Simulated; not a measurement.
# SiC (F-43m): V_C, q = −1

Wanted: the geometry of V_C at charge −1 in SiC (F-43m), and the states that it brings. We take a cell of 64 host atoms with 1 C taken out.

Calculated with an electronic-structure code; plane-wave PAW DFT, r2SCAN; relaxation and single points of a defect supercell at fixed charge in a uniform background.

## (1) Set-up

The cell holds 63 atoms: 32 Si and 31 C. Its edges and angles: a = 8.713 Å, b = 8.713 Å, c = 8.713 Å, α = 90.0°, β = 90.0°, γ = 90.0°. It derives from SiC (space group F-43m). Nearest the centre at fractional (0.375, 0.375, 0.375): Si11 at 1.89 Å, Si18 at 1.89 Å, Si56 at 1.89 Å, Si33 at 1.89 Å, C30 at 3.08 Å, C22 at 3.08 Å, C14 at 3.08 Å, C13 at 3.08 Å. The cell carries charge −1.

Known beforehand: the electronic dielectric constant, 7.06, and the static one, 10.43, computed on the host (DFPT, PBEsol, on the r2SCAN cell), and a cell off the functional's own equilibrium shifts the ionic part.

The cell's shortest repeat is 8.7 Å.

Spin is on, and the cell's moment is fixed at 3 μB.

## (2) Relaxation, r2SCAN

Each atom starts 0.05 Å or so off its site in a random direction: a symmetric start keeps its symmetry, and would miss off-centre moves and Jahn–Teller distortions. Forces are taken at one point at (¼, ¼, ¼). The cell holds 1 electron more than the neutral one, with a uniform background that keeps it neutral on the whole. The moment is locked at 3 μB to get this spin state; other moments, where tried, are runs of their own.

Input file qm1_M3.relax/input.yaml:

```yaml
crystal:
  lattice:
    - [8.71318497, 0.0, 0.0]
    - [0.0, 0.0, -8.71318497]
    - [0.0, 8.71318497, 0.0]
  atoms:
    - { symbol: Si, position: [0.0, 0.0, 0.0] }
    - { symbol: Si, position: [0.0, 0.25, 0.25] }
    - { symbol: Si, position: [0.25, 0.0, 0.25] }
    - { symbol: Si, position: [0.25, 0.25, 0.0] }
    - { symbol: C, position: [0.125, 0.125, 0.375] }
    - { symbol: C, position: [0.125, 0.375, 0.125] }
    - { symbol: C, position: [0.375, 0.125, 0.125] }
    - { symbol: Si, position: [0.0, 0.0, 0.5] }
    - { symbol: Si, position: [0.0, 0.25, 0.75] }
    - { symbol: Si, position: [0.25, 0.0, 0.75] }
    - { symbol: Si, position: [0.25, 0.25, 0.5] }
    - { symbol: C, position: [0.125, 0.125, 0.875] }
    - { symbol: C, position: [0.125, 0.375, 0.625] }
    - { symbol: C, position: [0.375, 0.125, 0.625] }
    - { symbol: C, position: [0.375, 0.375, 0.875] }
    - { symbol: Si, position: [0.0, 0.5, 0.0] }
    - { symbol: Si, position: [0.0, 0.75, 0.25] }
    - { symbol: Si, position: [0.25, 0.5, 0.25] }
    - { symbol: Si, position: [0.25, 0.75, 0.0] }
    - { symbol: C, position: [0.125, 0.625, 0.375] }
    - { symbol: C, position: [0.125, 0.875, 0.125] }
    - { symbol: C, position: [0.375, 0.625, 0.125] }
    - { symbol: C, position: [0.375, 0.875, 0.375] }
    - { symbol: Si, position: [0.0, 0.5, 0.5] }
    - { symbol: Si, position: [0.0, 0.75, 0.75] }
    - { symbol: Si, position: [0.25, 0.5, 0.75] }
    - { symbol: Si, position: [0.25, 0.75, 0.5] }
    - { symbol: C, position: [0.125, 0.625, 0.875] }
    - { symbol: C, position: [0.125, 0.875, 0.625] }
    - { symbol: C, position: [0.375, 0.625, 0.625] }
    - { symbol: C, position: [0.375, 0.875, 0.875] }
    - { symbol: Si, position: [0.5, 0.0, 0.0] }
    - { symbol: Si, position: [0.5, 0.25, 0.25] }
    - { symbol: Si, position: [0.75, 0.0, 0.25] }
    - { symbol: Si, position: [0.75, 0.25, 0.0] }
    - { symbol: C, position: [0.625, 0.125, 0.375] }
    - { symbol: C, position: [0.625, 0.375, 0.125] }
    - { symbol: C, position: [0.875, 0.125, 0.125] }
    - { symbol: C, position: [0.875, 0.375, 0.375] }
    - { symbol: Si, position: [0.5, 0.0, 0.5] }
    - { symbol: Si, position: [0.5, 0.25, 0.75] }
    - { symbol: Si, position: [0.75, 0.0, 0.75] }
    - { symbol: Si, position: [0.75, 0.25, 0.5] }
    - { symbol: C, position: [0.625, 0.125, 0.875] }
    - { symbol: C, position: [0.625, 0.375, 0.625] }
    - { symbol: C, position: [0.875, 0.125, 0.625] }
    - { symbol: C, position: [0.875, 0.375, 0.875] }
    - { symbol: Si, position: [0.5, 0.5, 0.0] }
    - { symbol: Si, position: [0.5, 0.75, 0.25] }
    - { symbol: Si, position: [0.75, 0.5, 0.25] }
    - { symbol: Si, position: [0.75, 0.75, 0.0] }
    - { symbol: C, position: [0.625, 0.625, 0.375] }
    - { symbol: C, position: [0.625, 0.875, 0.125] }
    - { symbol: C, position: [0.875, 0.625, 0.125] }
    - { symbol: C, position: [0.875, 0.875, 0.375] }
    - { symbol: Si, position: [0.5, 0.5, 0.5] }
    - { symbol: Si, position: [0.5, 0.75, 0.75] }
    - { symbol: Si, position: [0.75, 0.5, 0.75] }
    - { symbol: Si, position: [0.75, 0.75, 0.5] }
    - { symbol: C, position: [0.625, 0.625, 0.875] }
    - { symbol: C, position: [0.625, 0.875, 0.625] }
    - { symbol: C, position: [0.875, 0.625, 0.625] }
    - { symbol: C, position: [0.875, 0.875, 0.875] }
  host:
    repeats: [2, 2, 2]
    atoms:
      - { symbol: Si, position: [0.0, 0.0, 0.0] }
      - { symbol: Si, position: [0.0, 0.5, 0.5] }
      # ... 6 more atoms of the perfect host
total_charge: -1
basis:
  ecutwfc: 500
  xc_grid: 2
hamiltonian:
  xc: r2scan
  pseudopotentials: { kind: paw, paw: { folder: soft_1 } }
kpoints:
  mp_grid: { grid: [1, 1, 1], shift: [0.25, 0.25, 0.25] }
magnetization:
  spin_polarized: true
  initial_magnetization: 3
  spin_locking: { lock_magnetization: hard }
scf:
  occupations: { method: fixed }
  max_iter: 80
output:
  forces: true
  charged_corrections:
    epsilon: 7.06
    static_epsilon: 10.43
    defect_position: [0.375, 0.375, 0.375]
relax:
  f_tol: 0.02
  max_steps: 80
  random_displacement: { amplitude: 0.05, seed: 3983 }
checkpoint:
  write: "../qm1_M3.relax.run"
  compress: false
  write_wavefunctions: true
  write_every: 100000
```

The run is started by

```sh
dft run input.yaml --threads 8 --pin off --max-ram 15073MiB --backend cpu --events-out ev --progress --plain --runs-dir out
```

Numbers of over 12 decimals in the logs are rounded to 6 here.

The program printed:

```text
[... repeated set-up lines and file paths are left out, and long positions are rounded to six places ...]
Warning: This run holds its total moment fixed (magnetization.spin_locking.lock_magnetization: hard) and mixes its density by anderson or broyden (scf.mixing.algorithm, typed or taken by auto). [...]
Engine: dft, aarch64-unknown-linux-gnu
Pseudopotentials: kind: paw
Pseudopotential: Si, paw, valence charge 4, recommended cutoff 500 eV (meta_gga), soft_1/Si.paw
Pseudopotential: C, paw, valence charge 4, recommended cutoff 500 eV (meta_gga), soft_1/C.paw
Functional definition: r2SCAN
  parameter k0 = 0.174
  parameter k1 = 0.065
  parameter a1 = 4.9479
  exchange = r2scan_x(k0 = k0, k1 = k1, a1 = a1)
  correlation = r2scan_c
Crystal: 63 atoms, lattice volume = 661.501 Å³
Basis set: ecut = 500 eV, 16831 PW (Γ), exchange–correlation on 128×128×128 points (8 copies of the dense FFT grid, shifted against one another)
Bands: 191, of which v1, the nominal top of the filled ones, is band 127 counted from 1 (126 counted from 0)
Symmetry: 1 space group operations
k-points: 1
Non-local potential: Si, projectors of the file, l = 0: 2, l = 1: 2, l = 2: 1
Non-local potential: C, projectors of the file, l = 0: 2, l = 1: 2, l = 2: 1
PAW form: soft (Blöchl's): semilocal exchange-correlation on the pseudo side does not see the compensation charge
PAW frozen core: Si, regenerated for the run's functional (the file was generated under x = pbe(κ = 0.804, μ = 0.219515), c = pbe(β = 0.066725))
PAW frozen core: C, regenerated for the run's functional (the file was generated under x = pbe(κ = 0.804, μ = 0.219515), c = pbe(β = 0.066725))
PAW one-centre angular grid: Si, 302 points (default); XC on 160 Gauss nodes
PAW one-centre angular grid: C, 302 points (default); XC on 219 of its mesh's 2255 points in the sphere
Initial density: superposition of atomic densities (chi_scale 0.1, normalization cell)
Starting moments: Σ|m| = 3 μB on 63 of 63 sites
Initial wavefunctions: pseudopotential atomic-orbital guess
Functional: x = r2scan, c = r2scan; τ floored in thin density (d = 2e-4 eV/Å³)
SCF iter   1: F=—  HF=-28293.201806 eV  |F-HF|=—  |Δ(HF+E_count)|=         —  Δρ=7.17e-2 (↑6.89e-2 ↓7.17e-2)  dr2=1.66e2  dr2_τ=4.34e0  dr2_m=5.82e-2  M=3.000 μB ∫|m|=3.000 μB  β_m=1.20  ethr=3.10e-3  ⟨swp⟩=5.0  Hψ=1330  notcnv=0  defer=120
preconditioner: auto → Resta (q_TF=auto, 2.324 Å⁻¹)  ε∞=3.9  [insulator: Δε(μ)=0.390 eV  Ē_g=13.567 eV  n_scr=146 (ndim 8)  ℏωp=23.0 eV  f_vac=0.000  ε∞_Penn≈3.9]
spin=Collinear: Resta preconditioning applied to the charge; magnetization (m = ρ↑ − ρ↓) channel mixes plain (no charge-response kernel on spin).
SCF iter   2: F=—  HF=-28261.474843 eV  |F-HF|=—  |Δ(HF+E_count)|=    3.17e1  Δρ=4.11e-2 (↑4.11e-2 ↓4.08e-2)  dr2=5.32e1  dr2_τ=2.15e-1  dr2_m=2.73e-2  M=3.000 μB ∫|m|=3.098 μB  β_m=1.20  ethr=3.10e-3  ⟨swp⟩=3.0  Hψ=669  notcnv=0  defer=122  κ⁻¹=1.0e0(r=1)
SCF iter   3: F=—  HF=-28251.531285 eV  |F-HF|=—  |Δ(HF+E_count)|=    9.94e0  Δρ=1.62e-2 (↑1.62e-2 ↓1.62e-2)  dr2=5.54e0  dr2_τ=2.02e-2  dr2_m=3.90e-3  M=3.000 μB ∫|m|=3.218 μB  β_m=1.20  ethr=3.10e-3  ⟨swp⟩=3.0  Hψ=597  notcnv=0  defer=123  κ⁻¹=6.4e-2(r=2)
SCF iter   4: F=—  HF=-28251.921510 eV  |F-HF|=—  |Δ(HF+E_count)|=   3.90e-1  Δρ=1.03e-2 (↑1.02e-2 ↓1.03e-2)  dr2=1.71e0  dr2_τ=8.28e-3  dr2_m=1.05e-3  M=3.000 μB ∫|m|=3.193 μB  β_m=1.20  ethr=2.19e-3  ⟨swp⟩=3.0  Hψ=599  notcnv=0  defer=124  κ⁻¹=7.3e-3(r=3)
SCF iter   5: F=—  HF=-28252.211325 eV  |F-HF|=—  |Δ(HF+E_count)|=   2.90e-1  Δρ=3.21e-3 (↑3.21e-3 ↓3.05e-3)  dr2=2.39e-1  dr2_τ=9.75e-4  dr2_m=1.37e-3  M=3.000 μB ∫|m|=3.140 μB  β_m=1.20  ethr=6.77e-4  ⟨swp⟩=2.5  Hψ=293  notcnv=0  defer=124  κ⁻¹=3.9e-4(r=4)
SCF iter   6: F=—  HF=-28252.221758 eV  |F-HF|=—  |Δ(HF+E_count)|=   1.04e-2  Δρ=1.25e-3 (↑1.25e-3 ↓1.20e-3)  dr2=2.30e-2  dr2_τ=2.85e-4  dr2_m=2.94e-3  M=3.000 μB ∫|m|=3.153 μB  β_m=1.20  ethr=9.44e-5  ⟨swp⟩=3.0  Hψ=530  notcnv=0  defer=125  κ⁻¹=1.5e-4(r=5)
SCF iter   7: F=—  HF=-28252.239832 eV  |F-HF|=—  |Δ(HF+E_count)|=   1.81e-2  Δρ=6.18e-4 (↑6.18e-4 ↓4.95e-4)  dr2=8.69e-3  dr2_τ=4.08e-5  dr2_m=4.73e-4  M=3.000 μB ∫|m|=3.151 μB  β_m=1.20  ethr=9.08e-6  ⟨swp⟩=3.0  Hψ=485  notcnv=0  defer=125  κ⁻¹=6.1e-5(r=6)
SCF iter   8: F=—  HF=-28252.242212 eV  |F-HF|=—  |Δ(HF+E_count)|=   2.38e-3  Δρ=3.86e-4 (↑3.86e-4 ↓3.74e-4)  dr2=2.16e-3  dr2_τ=1.50e-5  dr2_m=1.88e-5  M=3.000 μB ∫|m|=3.146 μB  β_m=1.20  ethr=3.44e-6  ⟨swp⟩=2.5  Hψ=522  notcnv=0  defer=125  κ⁻¹=5.9e-6(r=7)
SCF iter   9: F=—  HF=-28252.242848 eV  |F-HF|=—  |Δ(HF+E_count)|=   6.36e-4  Δρ=1.54e-4 (↑1.47e-4 ↓1.54e-4)  dr2=3.33e-4  dr2_τ=2.06e-6  dr2_m=3.99e-6  M=3.000 μB ∫|m|=3.147 μB  β_m=1.20  ethr=8.53e-7  ⟨swp⟩=2.0  Hψ=525  notcnv=0  defer=125  κ⁻¹=1.8e-6(r=8)
SCF iter  10: F=—  HF=-28252.243033 eV  |F-HF|=—  |Δ(HF+E_count)|=   1.85e-4  Δρ=4.53e-5 (↑4.41e-5 ↓4.53e-5)  dr2=4.54e-5  dr2_τ=1.99e-7  dr2_m=4.96e-7  M=3.000 μB ∫|m|=3.146 μB  β_m=1.20  ethr=1.31e-7  ⟨swp⟩=2.0  Hψ=518  notcnv=0  defer=125  κ⁻¹=8.1e-7(r=8)
SCF iter  11: F=—  HF=-28252.243048 eV  |F-HF|=—  |Δ(HF+E_count)|=   1.53e-5  Δρ=1.64e-5 (↑1.64e-5 ↓1.55e-5)  dr2=6.46e-6  dr2_τ=3.06e-8  dr2_m=1.79e-7  M=3.000 μB ∫|m|=3.146 μB  β_m=1.20  ethr=3.95e-9  ⟨swp⟩=5.0  Hψ=1091  notcnv=0  κ⁻¹=2.1e-6(r=8)
SCF iter  12: F=-28252.243048 eV  HF=-28252.243049 eV  |F-HF|=4.81e-7  |Δ(HF+E_count)|=   6.01e-7  Δρ=8.62e-6 (↑8.62e-6 ↓8.46e-6)  dr2=1.44e-6  dr2_τ=7.18e-9  dr2_m=2.33e-8  M=3.000 μB ∫|m|=3.146 μB  ethr=2.55e-9  ⟨swp⟩=4.0  Hψ=885  notcnv=0
SCF 1 converged in 12 iterations: F = -28252.243048 eV  dr2 = 1.44e-6
  greatest PAW one-centre occupation: 0.670 electrons in one spin orbital (limit 2), on the C atom at site 5 (counted from 0), in its partial waves of l = 0
relax step   1: F+E_penalty+E_count = -28252.24304822 eV  Δ(F+E_penalty+E_count) = +0.000e0 eV  max|allowed force component| = 1.978e0 eV/Å  Δτ_max = 0.0000 Å  (12 SCF iters, dr2 threshold 1.00e-5 eV, accepted)
[... the SCF cycles and remarks between the steps are left out from here to the last step ...]
relax step   2: F+E_penalty+E_count = -28253.87030054 eV  Δ(F+E_penalty+E_count) = -1.627e0 eV  max|allowed force component| = 1.231e0 eV/Å  Δτ_max = 0.1206 Å  (7 SCF iters, dr2 threshold 1.00e-4 eV, accepted)
relax step   3: F+E_penalty+E_count = -28254.37771927 eV  Δ(F+E_penalty+E_count) = -5.074e-1 eV  max|allowed force component| = 7.954e-1 eV/Å  Δτ_max = 0.1613 Å  (7 SCF iters, dr2 threshold 9.47e-5 eV, accepted)
relax step   4: F+E_penalty+E_count = -28254.50007875 eV  Δ(F+E_penalty+E_count) = -1.224e-1 eV  max|allowed force component| = 1.309e-1 eV/Å  Δτ_max = 0.1030 Å  (7 SCF iters, dr2 threshold 1.00e-4 eV, accepted)
relax step   5: F+E_penalty+E_count = -28254.50063524 eV  Δ(F+E_penalty+E_count) = -5.565e-4 eV  max|allowed force component| = 1.032e-1 eV/Å  Δτ_max = 0.0493 Å  (9 SCF iters, dr2 threshold 1.07e-6 eV, accepted)
relax step   6: F+E_penalty+E_count = -28254.50557193 eV  Δ(F+E_penalty+E_count) = -4.937e-3 eV  max|allowed force component| = 7.853e-2 eV/Å  Δτ_max = 0.0291 Å  (8 SCF iters, dr2 threshold 6.65e-7 eV, accepted)
relax step   7: F+E_penalty+E_count = -28254.50820013 eV  Δ(F+E_penalty+E_count) = -2.628e-3 eV  max|allowed force component| = 1.387e-2 eV/Å  Δτ_max = 0.0065 Å  (6 SCF iters, dr2 threshold 3.57e-6 eV, accepted)
iter 1 solved again at ethr=2.22e-10 eV; its pass at ethr=3.10e-3 eV (dr2=5.63e-7 eV) is discarded
SCF iter   1: F=—  HF=-28254.508200 eV  |F-HF|=—  |Δ(HF+E_count)|=         —  Δρ=5.43e-6 (↑5.43e-6 ↓5.08e-6)  dr2=5.63e-7  dr2_τ=2.49e-9  dr2_m=5.24e-9  M=3.000 μB ∫|m|=3.178 μB  β_m=1.20  ethr=2.22e-10  ⟨swp⟩=1.0  Hψ=888  notcnv=0  defer=124
SCF iter   2: F=—  HF=-28254.508200 eV  |F-HF|=—  |Δ(HF+E_count)|=   6.72e-8  Δρ=3.81e-6 (↑3.80e-6 ↓3.81e-6)  dr2=2.94e-7  dr2_τ=1.23e-9  dr2_m=2.18e-10  M=3.000 μB ∫|m|=3.178 μB  β_m=1.20  ethr=2.22e-10  ⟨swp⟩=1.5  Hψ=266  notcnv=0  defer=124  κ⁻¹=1.0e0(r=1)
SCF iter   3: F=-28254.508200 eV  HF=-28254.508200 eV  |F-HF|=1.68e-8  |Δ(HF+E_count)|=   9.17e-8  Δρ=1.23e-6 (↑1.21e-6 ↓1.23e-6)  dr2=3.35e-8  dr2_τ=2.26e-10  dr2_m=6.11e-10  M=3.000 μB ∫|m|=3.178 μB  ethr=3.95e-11  ⟨swp⟩=2.5  Hψ=1100  notcnv=0
SCF 8 converged in 3 iterations: F = -28254.508200 eV  dr2 = 3.35e-8
relax step   8: F+E_penalty+E_count = -28254.50820025 eV  Δ(F+E_penalty+E_count) = -1.151e-7 eV  max|allowed force component| = 1.380e-2 eV/Å  Δτ_max = 0.0000 Å  (3 SCF iters, accepted)
NSCF: frozen V_eff on 1 k-points
the band table was solved once a step of the walk had ended and its energy, with any forces and stress, was formed, with the checks that follow a solve (2142 applications of the Hamiltonian). They found nothing against the state; [...]
iter 1 solved again at ethr=1.32e-11 eV; its pass at ethr=3.10e-3 eV (dr2=3.35e-8 eV) is discarded
SCF iter   1: F=—  HF=-28254.508200 eV  |F-HF|=—  |Δ(HF+E_count)|=         —  Δρ=1.23e-6 (↑1.21e-6 ↓1.23e-6)  dr2=3.35e-8  dr2_τ=2.26e-10  dr2_m=6.11e-10  M=3.000 μB ∫|m|=3.178 μB  β_m=1.20  ethr=1.32e-11  ⟨swp⟩=1.0  Hψ=1062  notcnv=0
SCF iter   2: F=-28254.508200 eV  HF=-28254.508200 eV  |F-HF|=1.02e-8  |Δ(HF+E_count)|=   1.01e-8  Δρ=9.23e-7 (↑9.23e-7 ↓9.22e-7)  dr2=2.03e-8  dr2_τ=8.64e-11  dr2_m=3.41e-11  M=3.000 μB ∫|m|=3.178 μB  ethr=1.32e-11  ⟨swp⟩=3.0  Hψ=716  notcnv=0
SCF 9 converged in 2 iterations: F = -28254.508200 eV  dr2 = 2.03e-8
NSCF: frozen V_eff on 1 k-points
the band table was solved once a step of the walk had ended and its energy, with any forces and stress, was formed, with the checks that follow a solve (1353 applications of the Hamiltonian). They found nothing against the state; [...]
SCF converged after 2 iterations
Stability not checked: this state was not tested for a lower state beside it, because the mixer in use, unlike msr1, does not test its closes by its own steps (another_mixer; see scf.mixing.algorithm and scf.lower_state_search)
Magnetization: 3.0000 μB (128.0000 up, 125.0000 down)
Absolute magnetization: 3.1850 μB (∫|ρ↑−ρ↓|, with the PAW one-centre terms)
Spin contamination: 0.0144 ħ² per cell (⟨S²⟩ above its minimum at these occupations)
Per-site moments (μB) at R_I (Å): [(0.000233801, 0.777512), (0.000681612, 0.775878), (0.000680462, 0.775954), [... 60 left out ...]
Free energy (F): -28254.508200 eV
Harris-Foulkes:  -28254.508200 eV  (|F-HF|=1.02e-8)
Internal energy: -28254.508200 eV  (E = F + TS)
E sigma→0 (E₀):  -28254.508200 eV
Fermi energy:    10.929805 (↑ 10.929805, ↓ 8.945919) eV
--- Per-component energies (eV) ---
  E_band       = 792.170687
  E_kinetic    = 4198.666120
  E_local      = -3054.944122  (includes V_loc(G=0)·N_el)
  E_nonlocal   = 1387.795578
  E_hartree    = 1047.531927
  E_xc         = -3205.345980
  E_vxc        = -3714.825309  (∫ρ·V_xc dr)
  E_paw        = -19735.923880  (= ΣΔE_a)
  E_vpaw       = -292.294809  (= ΣTr[D̂ρ^β])
  E_aug_tail   = 0.000466  (compensation charges beyond the density's cutoff)
  E_vtau       = 172.709057  (kinetic-family band-sum trace: ∫τ·v_τ [+ j·A + Jᵃ·Aᵃ] dr)
  E_ewald      = -8889.074460
  E_core_change = -3.213850  (= ΣΔE_core)
  E_smearing   = -0.000000  (= −TS)
  E_closure    = -0.000000  (closes the sum)
  E_deformation_potential = -17.893307  (in the stress; not in F)
  Σ components = -28254.508200   (vs F -28254.508200, Δ=0.00e0)
--- Forces (eV/Å), atoms counted from 1 ---
  atom   1  Si     0.00513767    -0.00348996    -0.00150659
  atom   2  Si    -0.00011706     0.00123080    -0.00192457
  [... 2 atoms left out ...]
  atom   5  C      0.00652711     0.00149923    -0.00344330
  atom   6  C      0.00805945     0.00136902    -0.00084745
  [... 4 atoms left out ...]
  atom  11  Si    -0.00632232    -0.00006257    -0.00096026
  [... 1 atom left out ...]
  atom  13  C      0.00373756    -0.00437137     0.00185116
  atom  14  C     -0.00324324    -0.00177789     0.00124946
  [... 3 atoms left out ...]
  atom  18  Si    -0.01392839     0.00312037     0.00128973
  [... 3 atoms left out ...]
  atom  22  C     -0.00233013    -0.00566197    -0.00235533
  [... 7 atoms left out ...]
  atom  30  C      0.00051906    -0.00322907    -0.00097593
  [... 2 atoms left out ...]
  atom  33  Si    -0.00515132    -0.00240769     0.01175168
  [... 22 atoms left out ...]
  atom  56  Si    -0.00395839     0.00852103    -0.00263480
  [... 7 atoms left out ...]
  max |Σ_I F_I| component: 8.06e-3 eV/Å
--- Charged-cell corrections in eV (Makov–Payne, q = -1.000 e, ε = 10.430) ---
  F (periodic)     = -28254.508200  (uncorrected; the corrections below are reported, never added to it)
  E_corr1          = +0.224784  (monopole, q²α_M/2εL)
  F Makov-Payne    = -28254.283416  (F + E_corr1; no measured alignment; for a localised charge, not one spread in a band: unchecked)
  no potential alignment in this run, which stands beside a crystal: run the host's input off dft write-host-input, and read the two finished runs by dft place-levels (neither reads a slab, a wire or a sheet, whose cell leaves a vacuum)
--- Band table (eV) ---
  k-point 0 ↑: bands = ["-6.6197", "-5.8335", "-5.8329", "-5.7063", [... 183 left out ...] "17.7931", "17.9316", "17.9457", "17.9458"]
  k-point 0 ↓: bands = ["-6.5807", "-5.7950", "-5.7945", "-5.6624", [... 183 left out ...] "17.8927", "17.9971", "18.0242", "18.0532"]
--- Relaxed structure (8 steps of the walk, 8 accepted, 0 SCFs on fresh bases) ---
  F+E_penalty+E_count = -28254.50820025 eV   max|allowed force component| = 1.380e-2 eV/Å
  atoms:
    - { symbol: Si, position: [0.001075, -0.000363, 0.000671] }
    - { symbol: Si, position: [0.002032, 0.249796, 0.250801] }
    [... 2 atoms left out ...]
    - { symbol: C, position: [0.126009, 0.124561, 0.375488] }
    - { symbol: C, position: [0.126016, 0.374494, 0.125588] }
    [... 4 atoms left out ...]
    - { symbol: Si, position: [0.256381, 0.254899, 0.497281] }
    [... 1 atom left out ...]
    - { symbol: C, position: [0.124517, 0.374945, 0.626016] }
    - { symbol: C, position: [0.376416, 0.123089, 0.626001] }
    [... 3 atoms left out ...]
    - { symbol: Si, position: [0.256471, 0.496244, 0.255935] }
    [... 3 atoms left out ...]
    - { symbol: C, position: [0.376424, 0.624969, 0.124108] }
    [... 7 atoms left out ...]
    - { symbol: C, position: [0.374978, 0.623735, 0.624762] }
    [... 2 atoms left out ...]
    - { symbol: Si, position: [0.497707, 0.255022, 0.255966] }
    [... 22 atoms left out ...]
    - { symbol: Si, position: [0.492479, 0.490991, 0.491966] }
    [... 7 atoms left out ...]
```

It took 2.5 min on 8 threads of Arm Neoverse N1, shared host; peak memory 2.2 GiB.

Relaxation path:

```tsv
step	energy less that of the first step (eV)	largest force component (eV/Å)
1	0.0000	1.9785
2	-1.6273	1.2311
3	-2.1347	0.7954
4	-2.2570	0.1309
5	-2.2576	0.1032
6	-2.2625	0.0785
7	-2.2652	0.0139
8	-2.2652	0.0138
```

The atoms that moved most (Å, from the sites as typed, ahead of the random displacement, the mean shift of all atoms taken out):

```tsv
atom	dx	dy	dz	length
Si56	-0.072	-0.072	0.072	0.125
Si33	-0.026	0.050	-0.050	0.075
Si18	0.050	0.049	0.026	0.075
Si11	0.049	-0.026	-0.049	0.074
Si59	-0.010	-0.004	0.010	0.015
Si58	-0.010	-0.010	0.004	0.014
Si57	-0.004	-0.010	0.010	0.014
C13	-0.011	0.006	-0.006	0.014
```

The largest force component ends at 0.0138 eV/Å, within the tolerance of 0.02 eV/Å. The energy fell by 2.27 eV, counted from the randomly displaced start.

Neighbours of the ideal centre at the end:

```tsv
atom	distance (Å)
Si56	1.763
Si18	1.805
Si11	1.816
Si33	1.820
C6	3.071
C30	3.071
C52	3.074
C5	3.077
C7	3.080
C45	3.080
C20	3.083
C22	3.086
C13	3.090
C37	3.095
C14	3.099
C36	3.101
```

(Part 1 of 2 ends here.)

[Logs are printed without paths, hosts, clocks, repeated set-up lines and the standing remarks that a program may print on its own settings, such as how far it seeks lower states.]

[Hosts, paths, dates, database ids (printed as entryN), source tags and the programs' standing remarks are cut or masked in the printed files.]

[A defect's name tells the site on which it was built; relaxed atoms can leave that site.]

[For some hosts the program warned that the k-mesh of the response run may be too coarse for force constants and the static dielectric constant; such warnings are not shown here.]
